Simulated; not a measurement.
## LaFeSi: parallel and opposed starts

Wanted: the moments of LaFeSi and the energy of each order that was tried.

Method: PBEsol; plane-wave spin-polarised DFT, collinear, default PAW files, self-consistent single point.

### Step 1. The structure

It takes space group P4/nmm (No. 129, tetragonal). The conventional cell has a = 4.140 Å, b = 4.140 Å, c = 7.306 Å, α = 90.00°, β = 90.00°, γ = 90.00°. La has 4 Fe at 3.08 Å and 5 Si at 3.12 to 3.49 Å nearest. Nearest to Fe lie 4 Si at 2.40 Å and 4 Fe at 2.93 Å and 4 La at 3.08 Å. Nearest to Si lie 4 Fe at 2.40 Å and 5 La at 3.12 to 3.49 Å. Farther neighbours are not listed.

### Step 2. Order 1, typed as ferro ++

The first start has every moment pointing the same way.

Contents of input.yaml:

```yaml
crystal:
  lattice:
    - [4.14043192, 0.0, 0.0]
    - [0.0, 4.14043192, 0.0]
    - [0.0, 0.0, 7.3062533]
  atoms:
    - { symbol: La, position: [0.5, 0.0, 0.68813424] }
    - { symbol: La, position: [0.0, 0.5, 0.31186576] }
    - { symbol: Fe, position: [0.0, 0.0, 0.0], spin: 2.8 }
    - { symbol: Fe, position: [0.5, 0.5, 0.0], spin: 2.8 }
    - { symbol: Si, position: [0.5, 0.0, 0.16567438] }
    - { symbol: Si, position: [0.0, 0.5, 0.83432562] }
magnetization:
  spin_polarized: true
kpoints:
  mp_grid: { grid: [8, 8, 6] }
hamiltonian:
  xc: pbesol
scf:
  occupations: { method: fermi_dirac, width: 0.1 }
  lower_state_search: "off"
checkpoint:
  write: ground.run
  compress: false
  write_wavefunctions: false
  write_every: 100000
```

The run is started by

```
dft run input.yaml --threads 4 --pin off --max-ram 8192MiB --backend cpu --events-out ev --progress --plain --runs-dir out
```

Numbers of over 12 decimals in the logs are rounded to 6 here.

What it wrote:

```text
Engine: dft, x86_64-unknown-linux-gnu
Pseudopotentials: kind: paw
Pseudopotential: La, paw, valence charge 11, recommended cutoff 420 eV (normal), La.paw
Pseudopotential: Fe, paw, valence charge 16, recommended cutoff 420 eV (normal), Fe.paw
Pseudopotential: Si, paw, valence charge 4, recommended cutoff 420 eV (normal), Si.paw
Functional definition: PBEsol
  exchange = pbesol_x
  correlation = pbesol_c
Crystal: 6 atoms, lattice volume = 125.252 Å³
Basis set: ecut = 420 eV, 2417 PW (Γ)
Bands: 41, of which v1, the nominal top of the filled ones, is band 31 counted from 1 (30 counted from 0)
Symmetry: 16 space group operations
Space group: P4/nmm (ITA 129), of the structure as read, at distance tolerance 5.0e-5 Å
Magnetic group: BNS 129.411 (UNI 1071), of the structure as read, at distance tolerance 5.0e-5 Å
k-points: 60 of 384
Non-local potential: La, projectors of the file, l = 0: 3, l = 1: 2, l = 2: 2, l = 3: 3
Non-local potential: Fe, projectors of the file, l = 0: 3, l = 1: 2, l = 2: 3, l = 3: 1
Non-local potential: Si, projectors of the file, l = 0: 2, l = 1: 2, l = 2: 2
PAW form: soft (Blöchl's): semilocal exchange-correlation on the pseudo side does not see the compensation charge
PAW frozen core: La, regenerated for the run's functional, and the local potential with it (the file was generated under x = pbe(κ = 0.804, μ = 0.219515), c = pbe(β = 0.066725))
PAW frozen core: Fe, regenerated for the run's functional, and the local potential with it (the file was generated under x = pbe(κ = 0.804, μ = 0.219515), c = pbe(β = 0.066725))
PAW frozen core: Si, regenerated for the run's functional, and the local potential with it (the file was generated under x = pbe(κ = 0.804, μ = 0.219515), c = pbe(β = 0.066725))
PAW one-centre angular grid: La, 590 points (default); XC on 64 Gauss nodes
PAW one-centre angular grid: Fe, 590 points (default); XC on 64 Gauss nodes
PAW one-centre angular grid: Si, 110 points (default); XC on 64 Gauss nodes
Initial density: superposition of atomic densities (chi_scale 0.1, normalization cell, long waves kept (reshape's long-wave potential 0.08 eV rms))
Starting moments: Σ|m| = 5.6 μB on 2 of 6 sites
Initial wavefunctions: pseudopotential atomic-orbital guess
Functional: x = pbesol(κ = 0.804, μ = 0.123457), c = pbesol(β = 0.046)
SCF iter   1: F=—  HF=-22469.135418 eV  |F-HF|=—  |Δ(HF+E_count)|=         —  Δρ=1.29e-1 (↑1.29e-1 ↓6.29e-2)  dr2=5.21e1  dr2_m=1.46e0  M=3.660 μB ∫|m|=4.752 μB  β_m=0.30  ethr=3.10e-3  ⟨swp⟩=6.4  Hψ=19975  notcnv=0
preconditioner: auto → Kerker (q_TF=auto, 2.427 Å⁻¹)  [metal: Δε(μ)=0.009 eV  Ē_g=8.221 eV  σ=0.100 eV  W_gap=0.02  n_scr=36 (ndim 8)  ℏωp=21.5 eV  f_vac=0.000  D(μ)=9.01/eV (n_scr^D=108)]
spin=Collinear: Kerker preconditioning applied to the charge; magnetization (m = ρ↑ − ρ↓) channel mixes plain (no charge-response kernel on spin).
SCF iter   2: F=—  HF=-22470.600594 eV  |F-HF|=—  |Δ(HF+E_count)|=    1.47e0  Δρ=1.69e-1 (↑3.95e-2 ↓1.69e-1)  dr2=7.04e1  dr2_m=5.23e0  M=1.922 μB ∫|m|=2.347 μB  β_m=0.30  ethr=3.10e-3  ⟨swp⟩=6.6  Hψ=18899  notcnv=0  defer=5
SCF iter   3: F=—  HF=-22466.646929 eV  |F-HF|=—  |Δ(HF+E_count)|=    3.95e0  Δρ=2.56e-2 (↑2.56e-2 ↓2.32e-2)  dr2=1.44e0  dr2_m=5.77e-1  M=2.675 μB ∫|m|=3.555 μB  β_m=0.30  ethr=3.10e-3  ⟨swp⟩=5.6  Hψ=13898  notcnv=0  defer=61
SCF iter   4: F=—  HF=-22466.648671 eV  |F-HF|=—  |Δ(HF+E_count)|=   1.74e-3  Δρ=2.39e-2 (↑2.15e-2 ↓2.39e-2)  dr2=1.46e0  dr2_m=5.03e-1  M=2.463 μB ∫|m|=3.354 μB  β_m=0.30  ethr=2.32e-3  ⟨swp⟩=3.8  Hψ=7442  notcnv=0  defer=13
SCF iter   5: F=—  HF=-22466.498719 eV  |F-HF|=—  |Δ(HF+E_count)|=   1.50e-1  Δρ=1.53e-2 (↑1.24e-2 ↓1.53e-2)  dr2=8.43e-2  dr2_m=1.95e-1  M=2.449 μB ∫|m|=3.478 μB  β_m=1.00  ethr=2.32e-3  ⟨swp⟩=6.2  Hψ=10600  notcnv=0  defer=9
SCF iter   6: F=—  HF=-22466.505061 eV  |F-HF|=—  |Δ(HF+E_count)|=   6.34e-3  Δρ=9.78e-3 (↑4.74e-3 ↓9.78e-3)  dr2=6.28e-2  dr2_m=5.72e-2  M=2.112 μB ∫|m|=3.249 μB  β_m=0.30  ethr=1.36e-4  ⟨swp⟩=4.4  Hψ=10911  notcnv=0  defer=4
SCF iter   7: F=—  HF=-22466.523433 eV  |F-HF|=—  |Δ(HF+E_count)|=   1.84e-2  Δρ=8.77e-3 (↑8.77e-3 ↓8.42e-3)  dr2=8.12e-3  dr2_m=8.39e-2  M=1.972 μB ∫|m|=3.127 μB  β_m=0.30  ethr=1.01e-4  ⟨swp⟩=2.4  Hψ=6891  notcnv=0  defer=2
Mixer restart at iter 7: flushing history
spin-set hold released at iteration 7 (site moments contracting): the magnetisation degrees of freedom join the quasi-Newton model from the next iteration; the mixer history was flushed
SCF iter   8: F=—  HF=-22466.544637 eV  |F-HF|=—  |Δ(HF+E_count)|=   2.12e-2  Δρ=1.19e-2 (↑8.92e-3 ↓1.19e-2)  dr2=1.40e-2  dr2_m=1.23e-1  M=1.826 μB ∫|m|=2.944 μB  β_m=0.65  ethr=1.31e-5  ⟨swp⟩=2.8  Hψ=8769  notcnv=0  defer=1
SCF iter   9: F=—  HF=-22466.580376 eV  |F-HF|=—  |Δ(HF+E_count)|=   3.57e-2  Δρ=1.34e-2 (↑1.34e-2 ↓1.06e-2)  dr2=1.08e-2  dr2_m=1.64e-1  M=1.603 μB ∫|m|=2.688 μB  β_m=0.82  ethr=1.31e-5  ⟨swp⟩=2.2  Hψ=8623  notcnv=0  defer=1
[...]
SCF iter  18: F=—  HF=-22466.746984 eV  |F-HF|=—  |Δ(HF+E_count)|=   5.64e-5  Δρ=7.26e-4 (↑7.26e-4 ↓1.48e-4)  dr2=1.32e-3  dr2_m=1.19e-4  M=0.149 μB ∫|m|=0.207 μB  β_m=0.98  ethr=2.55e-6  ⟨swp⟩=1.0  Hψ=4924  notcnv=0
SCF iter  19: F=—  HF=-22466.747262 eV  |F-HF|=—  |Δ(HF+E_count)|=   2.77e-4  Δρ=3.24e-4 (↑3.24e-4 ↓9.93e-5)  dr2=2.65e-4  dr2_m=4.17e-5  M=0.082 μB ∫|m|=0.110 μB  β_m=0.99  ethr=2.12e-6  ⟨swp⟩=2.0  Hψ=6521  notcnv=0
SCF iter  20: F=—  HF=-22466.747367 eV  |F-HF|=—  |Δ(HF+E_count)|=   1.05e-4  Δρ=3.45e-4 (↑3.45e-4 ↓1.88e-4)  dr2=5.19e-4  dr2_m=1.03e-5  M=0.039 μB ∫|m|=0.050 μB  β_m=0.74  ethr=4.28e-7  ⟨swp⟩=2.1  Hψ=6810  notcnv=0
SCF iter  21: F=—  HF=-22466.747372 eV  |F-HF|=—  |Δ(HF+E_count)|=   5.84e-6  Δρ=6.26e-5 (↑6.26e-5 ↓5.43e-5)  dr2=2.25e-5  dr2_m=4.81e-7  M=0.003 μB ∫|m|=0.004 μB  β_m=0.87  ethr=4.28e-7  ⟨swp⟩=2.2  Hψ=6720  notcnv=0
SCF iter  22: F=—  HF=-22466.747374 eV  |F-HF|=—  |Δ(HF+E_count)|=   1.66e-6  Δρ=1.70e-5 (↑1.29e-5 ↓1.70e-5)  dr2=8.26e-7  dr2_m=1.22e-8  M=0.000 μB ∫|m|=0.000 μB  β_m=0.86  ethr=3.63e-8  ⟨swp⟩=1.7  Hψ=5790  notcnv=0
SCF iter  23: F=—  HF=-22466.747374 eV  |F-HF|=—  |Δ(HF+E_count)|=   4.85e-8  Δρ=1.12e-5 (↑6.82e-6 ↓1.12e-5)  dr2=6.49e-7  dr2_m=9.07e-9  M=0.001 μB ∫|m|=0.001 μB  β_m=0.89  ethr=1.33e-9  ⟨swp⟩=2.0  Hψ=8550  notcnv=0
SCF iter  24: F=—  HF=-22466.747374 eV  |F-HF|=—  |Δ(HF+E_count)|=   1.78e-9  Δρ=7.39e-6 (↑5.05e-6 ↓7.39e-6)  dr2=2.56e-7  dr2_m=2.97e-9  M=0.001 μB ∫|m|=0.001 μB  β_m=0.86  ethr=1.05e-9  ⟨swp⟩=1.0  Hψ=4921  notcnv=0
iter 25 did not close the SCF: its close was put off for a magnetic moment that had not settled (scf_convergence_deferred on its scf_iter line)
SCF iter  25: F=-22466.747374 eV  HF=-22466.747374 eV  |F-HF|=1.60e-10  |Δ(HF+E_count)|=   1.26e-9  Δρ=8.20e-7 (↑5.44e-7 ↓8.20e-7)  dr2=3.31e-10  dr2_m=4.40e-10  M=0.000 μB ∫|m|=0.000 μB  β_m=0.93  ethr=1.61e-10  ⟨swp⟩=1.7  Hψ=11555  notcnv=0
SCF iter  26: F=-22466.747374 eV  HF=-22466.747374 eV  |F-HF|=7.42e-10  |Δ(HF+E_count)|=   1.63e-9  Δρ=5.38e-7 (↑2.74e-7 ↓5.38e-7)  dr2=8.24e-10  dr2_m=3.32e-11  M=0.000 μB ∫|m|=0.000 μB  ethr=1.00e-12  ⟨swp⟩=2.0  Hψ=17288  notcnv=0
WARN: the starting moments were not kept: the SCF closed with an absolute magnetisation of 8.6e-5 μB, where they sum to 5.6 μB in size (2 sites). That is at most 0.1 of that sum. Measured as dr2_m measures the in/out step, that magnetisation stands 3.5e-9 eV from none, at or under the dr2_threshold of 1.0e-7 eV: it is no larger than a step whose dr2_m would equal this threshold. The system may hold no moment; this SC [...]
SCF 1 converged in 26 iterations: F = -22466.747374 eV  dr2 = 8.24e-10
  greatest PAW one-centre occupation: 1.000 electrons in one spin orbital (limit 2), on the Fe atom at site 3 (counted from 0), in its partial waves of l = 0
SCF converged after 26 iterations
Magnetization: 0.0001 μB (31.0000 up, 31.0000 down)
Absolute magnetization: 0.0001 μB (∫|ρ↑−ρ↓|, with the PAW one-centre terms)
Spin contamination: 0.0000 ħ² per cell (⟨S²⟩ above its minimum at these occupations)
Per-site moments (μB) at R_I (Å): [(8.913789371122182e-7, 1.269916), (8.913789371921421e-7, 1.269916), (3.224298621660778e-5, 0.989227), (3.224298621676076e-5, 0.989227), (-2.2090443013631777e-6, 0.989227), (-2.209044301416504e-6, 0.989227)]
Free energy (F): -22466.747374 eV
Harris-Foulkes:  -22466.747374 eV  (|F-HF|=7.42e-10)
Internal energy: -22466.541635 eV  (E = F + TS)
E sigma→0 (E₀):  -22466.644504 eV
Entropy (-TS):   -0.205739 eV (-34.290 meV/atom)
Fermi energy:    11.777191 eV
--- Per-component energies (eV) ---
  E_band       = -635.103776
  E_kinetic    = 1174.948488
  E_local      = -8740.074727  (includes V_loc(G=0)·N_el)
  E_nonlocal   = 679.504691
  E_hartree    = 3836.049488
  E_xc         = -622.530947
  E_vxc        = -693.938802  (∫ρ·V_xc dr)
  E_paw        = -14323.033209  (= ΣΔE_a)
  E_vpaw       = -727.640687  (= ΣTr[D̂ρ^β])
  E_aug_tail   = 0.001686  (compensation charges beyond the density's cutoff)
  E_ewald      = -4472.167648
  E_core_change = 0.760544  (= ΣΔE_core)
  E_smearing   = -0.205739  (= −TS)
  E_closure    = 0.000000  (closes the sum)
  Σ components = -22466.747374   (vs F -22466.747374, Δ=0.00e0)
```

The job ended after 19 s (4 threads of Intel Xeon Platinum 8488C (Sapphire Rapids), shared host; peak memory 0.85 GiB; 67 s of CPU time).

The column dr2 measures how far the density is from self-consistency, as an energy; F and HF (Harris–Foulkes) agree once it is small.

The site moment vanishes on all atoms.

The run ends non-magnetic by the rule used here (no moment over 0.15 μB; the largest is 0.000).

### Step 3. Start 2: antiferro +−

Opposed moments come next; the k mesh has the same density, so that energies compare.

Edit input.yaml of step 2 so:

```diff
@@ -9,3 +9,3 @@
     - { symbol: Fe, position: [0.0, 0.0, 0.0], spin: 2.8 }
-    - { symbol: Fe, position: [0.5, 0.5, 0.0], spin: 2.8 }
+    - { symbol: Fe, position: [0.5, 0.5, 0.0], spin: -2.8 }
     - { symbol: Si, position: [0.5, 0.0, 0.16567438] }
```

What it wrote:

```text
[...]
Crystal: 6 atoms, lattice volume = 125.252 Å³
Basis set: ecut = 420 eV, 2417 PW (Γ)
Bands: 41, of which v1, the nominal top of the filled ones, is band 31 counted from 1 (30 counted from 0)
Symmetry: 8 space group operations
[...]
k-points: 60 of 384 (time reversal used)
[...]
Starting moments: Σ|m| = 5.6 μB on 2 of 6 sites
Starting magnetic order: antiferromagnet; an inversion exchanges its spin sublattices: spin-degenerate at every k-point
[...]
SCF iter   1: F=—  HF=-22469.374857 eV  |F-HF|=—  |Δ(HF+E_count)|=         —  Δρ=9.70e-2 (↑9.70e-2 ↓9.70e-2)  dr2=5.13e1  dr2_m=6.90e-1  M=-0.000 μB ∫|m|=5.150 μB  β_m=0.30  ethr=3.10e-3  ⟨swp⟩=6.9  Hψ=20962  notcnv=0
[...]
SCF iter  33: F=-22466.747374 eV  HF=-22466.747374 eV  |F-HF|=4.64e-9  |Δ(HF+E_count)|=  7.93e-10  Δρ=1.04e-6 (↑8.55e-7 ↓1.04e-6)  dr2=5.03e-9  dr2_m=4.01e-11  M=-0.000 μB ∫|m|=0.000 μB  ethr=1.50e-11  ⟨swp⟩=1.6  Hψ=12415  notcnv=0
[...]
SCF 1 converged in 33 iterations: F = -22466.747374 eV  dr2 = 5.03e-9
[...]
SCF converged after 33 iterations
Magnetization: -0.0000 μB (31.0000 up, 31.0000 down)
Absolute magnetization: 0.0003 μB (∫|ρ↑−ρ↓|, with the PAW one-centre terms)
[...]
Per-site moments (μB) at R_I (Å): [(-4.049895335182656e-6, 1.269916), (-4.049895335435079e-6, 1.269916), (-0.000108991, 0.989227), (0.000106033, 0.989227), (9.535414352243051e-7, 0.989227), (9.535414353459403e-7, 0.989227)]
Free energy (F): -22466.747374 eV
[...]
Internal energy: -22466.541633 eV  (E = F + TS)
E sigma→0 (E₀):  -22466.644504 eV
Entropy (-TS):   -0.205741 eV (-34.290 meV/atom)
Fermi energy:    11.777197 eV
[...]
```

Elapsed: 33 s, on 4 threads; peak memory 0.81 GiB.

Site moment by atom:

| atom | site moment (μB) |
| --- | --- |
| La1 | 0.0000 |
| La2 | 0.0000 |
| Fe3 | -0.0001 |
| Fe4 | 0.0001 |
| Si5 | 0.0000 |
| Si6 | 0.0000 |

The run ends non-magnetic by the rule used here (no moment over 0.15 μB; the largest is 0.000).

### Step 4. What came out

| Property | Result |
| --- | --- |
| lowest state found | non-magnetic |
| starts that kept a moment | 0 of 2 |

What this shows: None of the 2 starts keeps a moment, so these runs find no magnetism at this level; orders in larger cells may still exist. The runs' energies spread over under 0.001 meV an atom.

**Limits.** Only free energies at a smearing of 0.1 eV are compared; with states at the Fermi level the differences shift at zero width. Only 1 distinct end states were reached, which is no proof of the ground state: further patterns and wavevectors are not in the ranking. The cell is a computed entry of a database, at its computed volume; whether it is the phase that this substance takes at low temperature was not checked, so the results belong to this structure alone. The program's own search for lower states was off in the run that this rests on.

[Logs and program files are shortened in this print: banners, set-up blocks, solver, clock and traceback lines can be left out without a mark of their own.]

[Logs are printed without paths, hosts, clocks, repeated set-up lines and the standing remarks that a program may print on its own settings, such as how far it seeks lower states.]

[Hosts, paths, dates, database ids (printed as entryN), source tags and the programs' standing remarks are cut or masked in the printed files.]

[Where a cell is said to come from a database of computed structures, the database is the Materials Project.]
